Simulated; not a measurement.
**V_P in BP (F-43m), charge 0**

Aim: the structure, spin and electronic states of V_P in BP (F-43m) with charge 0. The model is a cell of 54 host atoms with 1 P taken out.

Program: an electronic-structure code. Level of theory: plane-wave PAW DFT, r2SCAN; relaxation and single points of a defect supercell. Results are calculated unless marked as measured.

## (1) The structure

The cell holds 53 atoms: 27 B and 26 P. Its edges and angles: a = 9.767 Å, b = 9.767 Å, c = 9.767 Å, α = 60.0°, β = 60.0°, γ = 60.0°. It derives from BP (space group F-43m). Nearest the centre at fractional (0.250, 0.583, 0.583): B34 at 1.99 Å, B16 at 1.99 Å, B28 at 1.99 Å, B32 at 1.99 Å, P15 at 3.26 Å, P11 at 3.26 Å, P27 at 3.26 Å, P21 at 3.26 Å.

Screening for the image-charge correction: ε∞ = 9.31, ε0 = 9.42, computed on the host (DFPT, PBEsol, on the r2SCAN cell), and a cell off the functional's own equilibrium shifts the ionic part.

The relaxed host is scaled by +1.5 % along all axes; the dielectric constants are those of the unstrained host.

The cell's shortest repeat is 9.8 Å.

Spin is on, and the cell's moment is fixed at 1 μB.

## (2) Geometry, r2SCAN

Random displacements of about 0.05 Å break the site symmetry at the start, so that the relaxation can reach a distorted minimum if there is one. Forces are taken on a 2×2×2 shifted mesh. The electron count is odd, so at least one spin is unpaired; this run locks the moment at 1 μB.

Contents of q0_M1.relax/input.yaml:

```yaml
crystal:
  lattice:
    - [0.0, 6.90662457, 6.90662457]
    - [6.90662457, 0.0, 6.90662457]
    - [6.90662457, 6.90662457, 0.0]
  atoms:
    - { symbol: B, position: [0.0, 0.0, 0.0] }
    - { symbol: P, position: [0.25, 0.25, 0.25] }
    - { symbol: B, position: [0.0, 0.0, 0.33333333] }
    - { symbol: P, position: [0.25, 0.25, 0.58333333] }
    - { symbol: B, position: [0.0, 0.0, 0.66666667] }
    - { symbol: P, position: [0.25, 0.25, 0.91666667] }
    - { symbol: B, position: [0.0, 0.33333333, 0.0] }
    - { symbol: P, position: [0.25, 0.58333333, 0.25] }
    - { symbol: B, position: [0.0, 0.33333333, 0.33333333] }
    - { symbol: B, position: [0.0, 0.33333333, 0.66666667] }
    - { symbol: P, position: [0.25, 0.58333333, 0.91666667] }
    - { symbol: B, position: [0.0, 0.66666667, 0.0] }
    - { symbol: P, position: [0.25, 0.91666667, 0.25] }
    - { symbol: B, position: [0.0, 0.66666667, 0.33333333] }
    - { symbol: P, position: [0.25, 0.91666667, 0.58333333] }
    - { symbol: B, position: [0.0, 0.66666667, 0.66666667] }
    - { symbol: P, position: [0.25, 0.91666667, 0.91666667] }
    - { symbol: B, position: [0.33333333, 0.0, 0.0] }
    - { symbol: P, position: [0.58333333, 0.25, 0.25] }
    - { symbol: B, position: [0.33333333, 0.0, 0.33333333] }
    - { symbol: P, position: [0.58333333, 0.25, 0.58333333] }
    - { symbol: B, position: [0.33333333, 0.0, 0.66666667] }
    - { symbol: P, position: [0.58333333, 0.25, 0.91666667] }
    - { symbol: B, position: [0.33333333, 0.33333333, 0.0] }
    - { symbol: P, position: [0.58333333, 0.58333333, 0.25] }
    - { symbol: B, position: [0.33333333, 0.33333333, 0.33333333] }
    - { symbol: P, position: [0.58333333, 0.58333333, 0.58333333] }
    - { symbol: B, position: [0.33333333, 0.33333333, 0.66666667] }
    - { symbol: P, position: [0.58333333, 0.58333333, 0.91666667] }
    - { symbol: B, position: [0.33333333, 0.66666667, 0.0] }
    - { symbol: P, position: [0.58333333, 0.91666667, 0.25] }
    - { symbol: B, position: [0.33333333, 0.66666667, 0.33333333] }
    - { symbol: P, position: [0.58333333, 0.91666667, 0.58333333] }
    - { symbol: B, position: [0.33333333, 0.66666667, 0.66666667] }
    - { symbol: P, position: [0.58333333, 0.91666667, 0.91666667] }
    - { symbol: B, position: [0.66666667, 0.0, 0.0] }
    - { symbol: P, position: [0.91666667, 0.25, 0.25] }
    - { symbol: B, position: [0.66666667, 0.0, 0.33333333] }
    - { symbol: P, position: [0.91666667, 0.25, 0.58333333] }
    - { symbol: B, position: [0.66666667, 0.0, 0.66666667] }
    - { symbol: P, position: [0.91666667, 0.25, 0.91666667] }
    - { symbol: B, position: [0.66666667, 0.33333333, 0.0] }
    - { symbol: P, position: [0.91666667, 0.58333333, 0.25] }
    - { symbol: B, position: [0.66666667, 0.33333333, 0.33333333] }
    - { symbol: P, position: [0.91666667, 0.58333333, 0.58333333] }
    - { symbol: B, position: [0.66666667, 0.33333333, 0.66666667] }
    - { symbol: P, position: [0.91666667, 0.58333333, 0.91666667] }
    - { symbol: B, position: [0.66666667, 0.66666667, 0.0] }
    - { symbol: P, position: [0.91666667, 0.91666667, 0.25] }
    - { symbol: B, position: [0.66666667, 0.66666667, 0.33333333] }
    - { symbol: P, position: [0.91666667, 0.91666667, 0.58333333] }
    - { symbol: B, position: [0.66666667, 0.66666667, 0.66666667] }
    - { symbol: P, position: [0.91666667, 0.91666667, 0.91666667] }
  host:
    repeats: [3, 3, 3]
    atoms:
      - { symbol: B, position: [0.0, 0.0, 0.0] }
      - { symbol: P, position: [0.75, 0.75, 0.75] }
basis:
  ecutwfc: 500
  xc_grid: 2
hamiltonian:
  xc: r2scan
  pseudopotentials: { kind: paw, paw: { folder: soft_1 } }
kpoints:
  mp_grid: { grid: [2, 2, 2], shift: [0.5, 0.5, 0.5] }
magnetization:
  spin_polarized: true
  initial_magnetization: 1
  spin_locking: { lock_magnetization: hard }
scf:
  occupations: { method: fixed }
  max_iter: 60
output:
  forces: true
  charged_corrections:
    epsilon: 9.31
    static_epsilon: 9.42
    defect_position: [0.25, 0.583333, 0.583333]
relax:
  f_tol: 0.02
  max_steps: 80
  random_displacement: { amplitude: 0.05, seed: 4834 }
checkpoint:
  write: "../q0_M1.relax.run"
  compress: false
  write_wavefunctions: true
  write_every: 100000
```

Started as:

```
$ dft run input.yaml --threads 4 --pin off --max-ram 7536MiB --backend cpu --events-out ev --progress --plain --runs-dir out
```

Numbers of over 12 decimals in the logs are rounded to 6 here.

The log of the run:

```text
[... repeated set-up lines and file paths are left out, and long positions are rounded to six places ...]
Warning: This run holds its total moment fixed (magnetization.spin_locking.lock_magnetization: hard) and mixes its density by anderson or broyden (scf.mixing.algorithm, typed or taken by auto). [...]
Engine: dft, x86_64-unknown-linux-gnu
Pseudopotentials: kind: paw
Pseudopotential: B, paw, valence charge 3, recommended cutoff 500 eV (meta_gga), soft_1/B.paw
Pseudopotential: P, paw, valence charge 5, recommended cutoff 500 eV (meta_gga), soft_1/P.paw
Functional definition: r2SCAN
  parameter k0 = 0.174
  parameter k1 = 0.065
  parameter a1 = 4.9479
  exchange = r2scan_x(k0 = k0, k1 = k1, a1 = a1)
  correlation = r2scan_c
Crystal: 53 atoms, lattice volume = 658.912 Å³
Basis set: ecut = 500 eV, 16625 PW (Γ), exchange–correlation on 144×144×144 points (8 copies of the dense FFT grid, shifted against one another)
Bands: 159, of which v1, the nominal top of the filled ones, is band 106 counted from 1 (105 counted from 0)
Symmetry: 1 space group operations
k-points: 4 of 8 (time reversal used)
Non-local potential: B, projectors of the file, l = 0: 2, l = 1: 2, l = 2: 1
Non-local potential: P, projectors of the file, l = 0: 2, l = 1: 2, l = 2: 1
PAW form: soft (Blöchl's): semilocal exchange-correlation on the pseudo side does not see the compensation charge
PAW frozen core: B, regenerated for the run's functional (the file was generated under x = pbe(κ = 0.804, μ = 0.219515), c = pbe(β = 0.066725))
PAW frozen core: P, regenerated for the run's functional (the file was generated under x = pbe(κ = 0.804, μ = 0.219515), c = pbe(β = 0.066725))
PAW one-centre angular grid: B, 302 points (default); XC on 223 of its mesh's 2233 points in the sphere
PAW one-centre angular grid: P, 302 points (default); XC on 160 Gauss nodes
Initial density: superposition of atomic densities (chi_scale 0.1, normalization cell)
Starting moments: Σ|m| = 1 μB on 53 of 53 sites
Initial wavefunctions: pseudopotential atomic-orbital guess
Functional: x = r2scan, c = r2scan; τ floored in thin density (d = 2e-4 eV/Å³)
SCF iter   1: F=—  HF=-23990.643402 eV  |F-HF|=—  |Δ(HF+E_count)|=         —  Δρ=3.88e-2 (↑3.85e-2 ↓3.88e-2)  dr2=4.11e1  dr2_τ=1.17e0  dr2_m=3.77e-2  M=1.000 μB ∫|m|=1.007 μB  β_m=1.20  ethr=3.10e-3  ⟨swp⟩=5.5  Hψ=4879  notcnv=0  defer=394
preconditioner: auto → Resta (q_TF=auto, 2.257 Å⁻¹)  ε∞=4.5  [insulator: Δε(μ)=0.173 eV  Ē_g=11.250 eV  n_scr=136 (ndim 8)  ℏωp=21.0 eV  f_vac=0.000  ε∞_Penn≈4.5]
spin=Collinear: Resta preconditioning applied to the charge; magnetization (m = ρ↑ − ρ↓) channel mixes plain (no charge-response kernel on spin).
SCF iter   2: F=—  HF=-23985.548857 eV  |F-HF|=—  |Δ(HF+E_count)|=    5.09e0  Δρ=2.69e-2 (↑2.68e-2 ↓2.69e-2)  dr2=1.87e1  dr2_τ=3.90e-2  dr2_m=1.28e-3  M=1.000 μB ∫|m|=1.116 μB  β_m=1.20  ethr=3.10e-3  ⟨swp⟩=2.4  Hψ=1980  notcnv=0  defer=401  κ⁻¹=1.0e0(r=1)
SCF iter   3: F=—  HF=-23983.125387 eV  |F-HF|=—  |Δ(HF+E_count)|=    2.42e0  Δρ=9.67e-3 (↑9.67e-3 ↓9.62e-3)  dr2=2.22e0  dr2_τ=8.13e-3  dr2_m=7.50e-4  M=1.000 μB ∫|m|=1.225 μB  β_m=1.20  ethr=3.10e-3  ⟨swp⟩=2.2  Hψ=1771  notcnv=0  defer=403  κ⁻¹=6.3e-2(r=2)
SCF iter   4: F=—  HF=-23983.073932 eV  |F-HF|=—  |Δ(HF+E_count)|=   5.15e-2  Δρ=4.71e-3 (↑4.71e-3 ↓4.64e-3)  dr2=6.08e-1  dr2_τ=1.58e-3  dr2_m=1.26e-4  M=1.000 μB ∫|m|=1.216 μB  β_m=1.20  ethr=1.05e-3  ⟨swp⟩=2.5  Hψ=1441  notcnv=0  defer=412  κ⁻¹=7.9e-3(r=3)
SCF iter   5: F=—  HF=-23983.053921 eV  |F-HF|=—  |Δ(HF+E_count)|=   2.00e-2  Δρ=1.02e-3 (↑1.02e-3 ↓8.80e-4)  dr2=1.50e-2  dr2_τ=4.13e-4  dr2_m=3.13e-4  M=1.000 μB ∫|m|=1.187 μB  β_m=1.20  ethr=2.88e-4  ⟨swp⟩=2.8  Hψ=1753  notcnv=0  defer=412  κ⁻¹=1.4e-4(r=4)
SCF iter   6: F=—  HF=-23983.058626 eV  |F-HF|=—  |Δ(HF+E_count)|=   4.71e-3  Δρ=6.53e-4 (↑6.28e-4 ↓6.53e-4)  dr2=6.49e-3  dr2_τ=1.15e-4  dr2_m=2.02e-5  M=1.000 μB ∫|m|=1.210 μB  β_m=1.20  ethr=7.11e-6  ⟨swp⟩=3.0  Hψ=1490  notcnv=0  defer=412  κ⁻¹=1.2e-4(r=5)
SCF iter   7: F=—  HF=-23983.061933 eV  |F-HF|=—  |Δ(HF+E_count)|=   3.31e-3  Δρ=2.36e-4 (↑1.91e-4 ↓2.36e-4)  dr2=7.65e-4  dr2_τ=1.04e-5  dr2_m=3.28e-5  M=1.000 μB ∫|m|=1.227 μB  β_m=1.20  ethr=3.07e-6  ⟨swp⟩=2.5  Hψ=2142  notcnv=0  defer=412  κ⁻¹=1.6e-5(r=6)
SCF iter   8: F=—  HF=-23983.062466 eV  |F-HF|=—  |Δ(HF+E_count)|=   5.33e-4  Δρ=9.62e-5 (↑9.62e-5 ↓9.08e-5)  dr2=1.68e-4  dr2_τ=1.31e-6  dr2_m=1.16e-6  M=1.000 μB ∫|m|=1.212 μB  β_m=1.20  ethr=3.63e-7  ⟨swp⟩=2.5  Hψ=1635  notcnv=0  defer=412  κ⁻¹=6.2e-6(r=7)
SCF iter   9: F=—  HF=-23983.062551 eV  |F-HF|=—  |Δ(HF+E_count)|=   8.53e-5  Δρ=2.45e-5 (↑2.18e-5 ↓2.45e-5)  dr2=1.32e-5  dr2_τ=3.00e-7  dr2_m=5.59e-7  M=1.000 μB ∫|m|=1.209 μB  β_m=1.20  ethr=7.97e-8  ⟨swp⟩=2.4  Hψ=1607  notcnv=0  defer=412  κ⁻¹=8.1e-7(r=8)
SCF iter  10: F=—  HF=-23983.062553 eV  |F-HF|=—  |Δ(HF+E_count)|=   2.29e-6  Δρ=1.33e-5 (↑1.29e-5 ↓1.33e-5)  dr2=3.83e-6  dr2_τ=1.22e-7  dr2_m=7.30e-8  M=1.000 μB ∫|m|=1.210 μB  β_m=1.20  ethr=4.74e-9  ⟨swp⟩=5.0  Hψ=3452  notcnv=0  κ⁻¹=1.4e-7(r=8)
SCF iter  11: F=—  HF=-23983.062553 eV  |F-HF|=—  |Δ(HF+E_count)|=   1.20e-7  Δρ=7.83e-6 (↑7.83e-6 ↓5.97e-6)  dr2=1.10e-6  dr2_τ=3.17e-8  dr2_m=2.54e-8  M=1.000 μB ∫|m|=1.211 μB  β_m=1.20  ethr=1.82e-9  ⟨swp⟩=4.1  Hψ=2958  notcnv=0  κ⁻¹=3.6e-7(r=8)
SCF iter  12: F=-23983.062554 eV  HF=-23983.062554 eV  |F-HF|=8.10e-8  |Δ(HF+E_count)|=   4.09e-7  Δρ=2.96e-6 (↑2.96e-6 ↓2.66e-6)  dr2=2.34e-7  dr2_τ=1.36e-9  dr2_m=6.20e-9  M=1.000 μB ∫|m|=1.211 μB  ethr=5.20e-10  ⟨swp⟩=4.0  Hψ=2673  notcnv=0
SCF 1 converged in 12 iterations: F = -23983.062554 eV  dr2 = 2.34e-7
  greatest PAW one-centre occupation: 0.762 electrons in one spin orbital (limit 2), on the P atom at site 20 (counted from 0), in its partial waves of l = 0
relax step   1: F+E_penalty+E_count = -23983.06255364 eV  Δ(F+E_penalty+E_count) = +0.000e0 eV  max|allowed force component| = 1.686e0 eV/Å  Δτ_max = 0.0000 Å  (12 SCF iters, dr2 threshold 1.00e-5 eV, accepted)
[... the SCF cycles and remarks between the steps are left out from here to the last step ...]
relax step   2: F+E_penalty+E_count = -23984.51030582 eV  Δ(F+E_penalty+E_count) = -1.448e0 eV  max|allowed force component| = 1.169e0 eV/Å  Δτ_max = 0.1728 Å  (8 SCF iters, dr2 threshold 1.00e-4 eV, accepted)
relax step   3: F+E_penalty+E_count = -23984.97665263 eV  Δ(F+E_penalty+E_count) = -4.663e-1 eV  max|allowed force component| = 5.664e-2 eV/Å  Δτ_max = 0.0703 Å  (8 SCF iters, dr2 threshold 8.54e-5 eV, accepted)
relax step   4: F+E_penalty+E_count = -23984.97665668 eV  Δ(F+E_penalty+E_count) = -4.049e-6 eV  max|allowed force component| = 5.712e-2 eV/Å  Δτ_max = 0.0000 Å  (6 SCF iters, accepted)
relax step   5: F+E_penalty+E_count = -23984.97728963 eV  Δ(F+E_penalty+E_count) = -6.329e-4 eV  max|allowed force component| = 2.361e-2 eV/Å  Δτ_max = 0.0104 Å  (9 SCF iters, accepted)
SCF iter   1: F=—  HF=-23984.977534 eV  |F-HF|=—  |Δ(HF+E_count)|=         —  Δρ=1.02e-4 (↑9.18e-5 ↓1.02e-4)  dr2=2.66e-4  dr2_τ=2.70e-5  dr2_m=4.45e-6  M=1.000 μB ∫|m|=1.191 μB  β_m=1.20  ethr=1.28e-6  ⟨swp⟩=5.0  Hψ=2562  notcnv=0  defer=411
SCF iter   2: F=—  HF=-23984.977599 eV  |F-HF|=—  |Δ(HF+E_count)|=   6.51e-5  Δρ=6.67e-5 (↑6.67e-5 ↓6.38e-5)  dr2=1.14e-4  dr2_τ=1.42e-7  dr2_m=1.90e-7  M=1.000 μB ∫|m|=1.191 μB  β_m=1.20  ethr=1.26e-7  ⟨swp⟩=2.0  Hψ=1787  notcnv=0  defer=411  κ⁻¹=1.0e0(r=1)
SCF iter   3: F=—  HF=-23984.977574 eV  |F-HF|=—  |Δ(HF+E_count)|=   2.49e-5  Δρ=2.92e-5 (↑2.90e-5 ↓2.92e-5)  dr2=1.80e-5  dr2_τ=5.34e-8  dr2_m=9.19e-8  M=1.000 μB ∫|m|=1.191 μB  β_m=1.20  ethr=5.42e-8  ⟨swp⟩=2.4  Hψ=1530  notcnv=0  defer=411  κ⁻¹=1.6e-1(r=2)
SCF iter   4: F=—  HF=-23984.977379 eV  |F-HF|=—  |Δ(HF+E_count)|=   1.95e-4  Δρ=1.13e-5 (↑1.13e-5 ↓1.11e-5)  dr2=3.58e-6  dr2_τ=7.63e-9  dr2_m=2.53e-8  M=1.000 μB ∫|m|=1.191 μB  β_m=1.20  ethr=8.52e-9  ⟨swp⟩=2.4  Hψ=1628  notcnv=0  defer=411  κ⁻¹=9.6e-3(r=3)
SCF iter   5: F=—  HF=-23984.977380 eV  |F-HF|=—  |Δ(HF+E_count)|=   2.80e-7  Δρ=4.01e-6 (↑3.88e-6 ↓4.01e-6)  dr2=2.81e-7  dr2_τ=3.02e-9  dr2_m=2.10e-8  M=1.000 μB ∫|m|=1.191 μB  β_m=1.20  ethr=1.70e-9  ⟨swp⟩=2.6  Hψ=1643  notcnv=0  defer=411  κ⁻¹=2.4e-3(r=4)
SCF iter   6: F=—  HF=-23984.977380 eV  |F-HF|=—  |Δ(HF+E_count)|=   1.83e-7  Δρ=2.62e-6 (↑2.62e-6 ↓2.45e-6)  dr2=1.55e-7  dr2_τ=4.80e-10  dr2_m=3.10e-9  M=1.000 μB ∫|m|=1.191 μB  β_m=1.20  ethr=4.74e-11  ⟨swp⟩=5.0  Hψ=3498  notcnv=0  κ⁻¹=2.9e-4(r=5)
SCF iter   7: F=—  HF=-23984.977380 eV  |F-HF|=—  |Δ(HF+E_count)|=   7.98e-8  Δρ=1.11e-6 (↑1.11e-6 ↓9.86e-7)  dr2=2.78e-8  dr2_τ=1.45e-10  dr2_m=8.31e-10  M=1.000 μB ∫|m|=1.191 μB  β_m=1.20  ethr=4.74e-11  ⟨swp⟩=5.0  Hψ=3593  notcnv=0  κ⁻¹=1.1e-4(r=6)
SCF iter   8: F=-23984.977380 eV  HF=-23984.977380 eV  |F-HF|=6.06e-9  |Δ(HF+E_count)|=   2.48e-8  Δρ=5.38e-7 (↑5.38e-7 ↓4.95e-7)  dr2=8.89e-9  dr2_τ=2.38e-11  dr2_m=6.47e-11  M=1.000 μB ∫|m|=1.191 μB  ethr=1.32e-11  ⟨swp⟩=4.5  Hψ=2761  notcnv=0
SCF 6 converged in 8 iterations: F = -23984.977380 eV  dr2 = 8.89e-9
relax step   6: F+E_penalty+E_count = -23984.97737988 eV  Δ(F+E_penalty+E_count) = -9.025e-5 eV  max|allowed force component| = 1.292e-2 eV/Å  Δτ_max = 0.0067 Å  (8 SCF iters, accepted)
NSCF: frozen V_eff on 4 k-points
the band table was solved once a step of the walk had ended and its energy, with any forces and stress, was formed, with the checks that follow a solve (7962 applications of the Hamiltonian). They found nothing against the state; [...]
iter 1 solved again at ethr=4.24e-12 eV; its pass at ethr=3.10e-3 eV (dr2=8.94e-9 eV) is discarded
SCF iter   1: F=—  HF=-23984.977380 eV  |F-HF|=—  |Δ(HF+E_count)|=         —  Δρ=5.38e-7 (↑5.38e-7 ↓4.97e-7)  dr2=8.92e-9  dr2_τ=2.38e-11  dr2_m=6.44e-11  M=1.000 μB ∫|m|=1.191 μB  β_m=1.20  ethr=4.24e-12  ⟨swp⟩=1.0  Hψ=3536  notcnv=0
SCF iter   2: F=-23984.977380 eV  HF=-23984.977380 eV  |F-HF|=4.45e-9  |Δ(HF+E_count)|=   3.28e-9  Δρ=4.04e-7 (↑4.04e-7 ↓3.94e-7)  dr2=5.36e-9  dr2_τ=1.17e-11  dr2_m=4.00e-12  M=1.000 μB ∫|m|=1.191 μB  ethr=4.23e-12  ⟨swp⟩=3.0  Hψ=2156  notcnv=0
SCF 7 converged in 2 iterations: F = -23984.977380 eV  dr2 = 5.36e-9
NSCF: frozen V_eff on 4 k-points
the band table was solved once a step of the walk had ended and its energy, with any forces and stress, was formed, with the checks that follow a solve (4904 applications of the Hamiltonian). They found nothing against the state; [...]
SCF converged after 2 iterations
Stability not checked: this state was not tested for a lower state beside it, because the mixer in use, unlike msr1, does not test its closes by its own steps (another_mixer; see scf.mixing.algorithm and scf.lower_state_search)
Magnetization: 1.0000 μB (106.0000 up, 105.0000 down)
Absolute magnetization: 1.1939 μB (∫|ρ↑−ρ↓|, with the PAW one-centre terms)
Spin contamination: 0.0210 ħ² per cell (⟨S²⟩ above its minimum at these occupations)
Per-site moments (μB) at R_I (Å): [(0.00196131, 0.822026), (-0.00079367, 0.822385), (0.00344569, 0.821084), [... 50 left out ...]
Free energy (F): -23984.977380 eV
Harris-Foulkes:  -23984.977380 eV  (|F-HF|=4.45e-9)
Internal energy: -23984.977380 eV  (E = F + TS)
E sigma→0 (E₀):  -23984.977380 eV
Fermi energy:    9.445329 (↑ 9.445329, ↓ 8.342776) eV
--- Per-component energies (eV) ---
  E_band       = 341.050101
  E_kinetic    = 3119.315343
  E_local      = -1951.037788  (includes V_loc(G=0)·N_el)
  E_nonlocal   = 1016.055263
  E_hartree    = 567.119306
  E_xc         = -2646.453339
  E_vxc        = -2841.074658  (∫ρ·V_xc dr)
  E_paw        = -16862.908110  (= ΣΔE_a)
  E_vpaw       = -265.789968  (= ΣTr[D̂ρ^β])
  E_aug_tail   = 0.000003  (compensation charges beyond the density's cutoff)
  E_vtau       = 129.343591  (kinetic-family band-sum trace: ∫τ·v_τ [+ j·A + Jᵃ·Aᵃ] dr)
  E_ewald      = -7224.208219
  E_core_change = -2.859838  (= ΣΔE_core)
  E_smearing   = -0.000000  (= −TS)
  E_closure    = -0.000000  (closes the sum)
  Σ components = -23984.977380   (vs F -23984.977380, Δ=0.00e0)
--- Forces (eV/Å), atoms counted from 1 ---
  atom   1  B      0.00135438    -0.00090146    -0.00083985
  atom   2  P      0.00033558     0.00061370     0.00255259
  [... 1 atom left out ...]
  atom   4  P      0.00378008     0.00166234     0.00402675
  [... 3 atoms left out ...]
  atom   8  P      0.00219807     0.00205989     0.00051208
  [... 4 atoms left out ...]
  atom  13  P      0.00188582     0.00066841    -0.00082787
  [... 1 atom left out ...]
  atom  15  P      0.00103949    -0.00514339     0.00230788
  atom  16  B     -0.01296573     0.00752006     0.00561859
  [... 4 atoms left out ...]
  atom  21  P      0.00354579    -0.00414555    -0.00564577
  [... 3 atoms left out ...]
  atom  25  P      0.00055025    -0.00481252    -0.00105541
  [... 2 atoms left out ...]
  atom  28  B     -0.00706558     0.00506986    -0.00070779
  [... 3 atoms left out ...]
  atom  32  B     -0.00571723     0.00622486     0.00060755
  [... 1 atom left out ...]
  atom  34  B     -0.00792399    -0.00047627    -0.00636698
  [... 19 atoms left out ...]
  max |Σ_I F_I| component: 5.03e-3 eV/Å
--- Band table (eV; the first three rows and the last of 8) ---
  k-point 0 ↑: bands = ["-7.4483", "-6.4731", "-5.8844", "-5.8839", [... 151 left out ...] "14.4185", "14.7588", "14.7589", "15.0145"]
  k-point 1 ↑: bands = ["-7.1262", "-6.7903", "-6.4591", "-6.1862", [... 151 left out ...] "14.4815", "14.5209", "14.5914", "14.7022"]
  [... further k-points left out ...]
--- Relaxed structure (6 steps of the walk, 6 accepted, 0 SCFs on fresh bases) ---
  F+E_penalty+E_count = -23984.97737988 eV   max|allowed force component| = 1.292e-2 eV/Å
  atoms:
    - { symbol: B, position: [-0.000604, 0.000497, -5.3192903687477085e-5] }
    - { symbol: P, position: [0.249492, 0.250372, 0.249821] }
    [... 1 atom left out ...]
    - { symbol: P, position: [0.249017, 0.252619, 0.582727] }
    [... 3 atoms left out ...]
    - { symbol: P, position: [0.249013, 0.583290, 0.252053] }
    [... 4 atoms left out ...]
    - { symbol: P, position: [0.249156, 0.915745, 0.251920] }
    [... 1 atom left out ...]
    - { symbol: P, position: [0.249331, 0.915719, 0.583045] }
    - { symbol: B, position: [-0.025503, 0.675433, 0.674887] }
    [... 4 atoms left out ...]
    - { symbol: P, position: [0.581495, 0.252475, 0.582868] }
    [... 3 atoms left out ...]
    - { symbol: P, position: [0.581465, 0.583427, 0.251940] }
    [... 2 atoms left out ...]
    - { symbol: B, position: [0.341007, 0.309179, 0.674738] }
    [... 3 atoms left out ...]
    - { symbol: B, position: [0.341018, 0.675360, 0.308491] }
    [... 1 atom left out ...]
    - { symbol: B, position: [0.341709, 0.676004, 0.675410] }
    [... 19 atoms left out ...]
```

The job ended after 3.7 min (4 threads of Intel Xeon Platinum 8375C at 2.90GHz (Ice Lake), shared host; peak memory 3.6 GiB; 14 min of CPU time).

Relaxation path:

| step | energy less that of the first step (eV) | largest force component (eV/Å) |
| --- | --- | --- |
| 1 | 0.0000 | 1.6860 |
| 2 | -1.4478 | 1.1689 |
| 3 | -1.9141 | 0.0566 |
| 4 | -1.9141 | 0.0571 |
| 5 | -1.9147 | 0.0236 |
| 6 | -1.9148 | 0.0129 |

The atoms that moved most (Å, from the sites as typed, ahead of the random displacement, the mean shift of all atoms taken out):

```
atom      dx      dy      dz  length
 B34   0.122   0.122   0.123   0.212
 B16   0.115  -0.115  -0.115   0.199
 B32  -0.114  -0.114   0.113   0.197
 B28  -0.114   0.113  -0.114   0.196
 P45  -0.007   0.012   0.012   0.018
  P4   0.011  -0.007   0.012   0.018
  P8   0.011   0.011  -0.007   0.018
 P25   0.012   0.005  -0.012   0.017
```

The largest force component ends at 0.0129 eV/Å, within the tolerance of 0.02 eV/Å. The energy fell by 1.91 eV, counted from the randomly displaced start.

The atoms nearest to the centre after the run:

```csv
atom,distance (Å)
B28,2.186
B32,2.192
B16,2.197
B34,2.205
P21,3.235
P6,3.236
P25,3.237
P27,3.237
P4,3.238
P11,3.239
P8,3.241
P47,3.241
P15,3.242
P13,3.242
P45,3.242
P51,3.244
```

(Part 1 of 2 ends here.)

[Logs are printed without paths, hosts, clocks, repeated set-up lines and the standing remarks that a program may print on its own settings, such as how far it seeks lower states.]

[Hosts, paths, dates, database ids (printed as entryN), source tags and the programs' standing remarks are cut or masked in the printed files.]

[A defect's name tells the site on which it was built; relaxed atoms can leave that site.]

[For some hosts the program warned that the k-mesh of the response run may be too coarse for force constants and the static dielectric constant; such warnings are not shown here.]
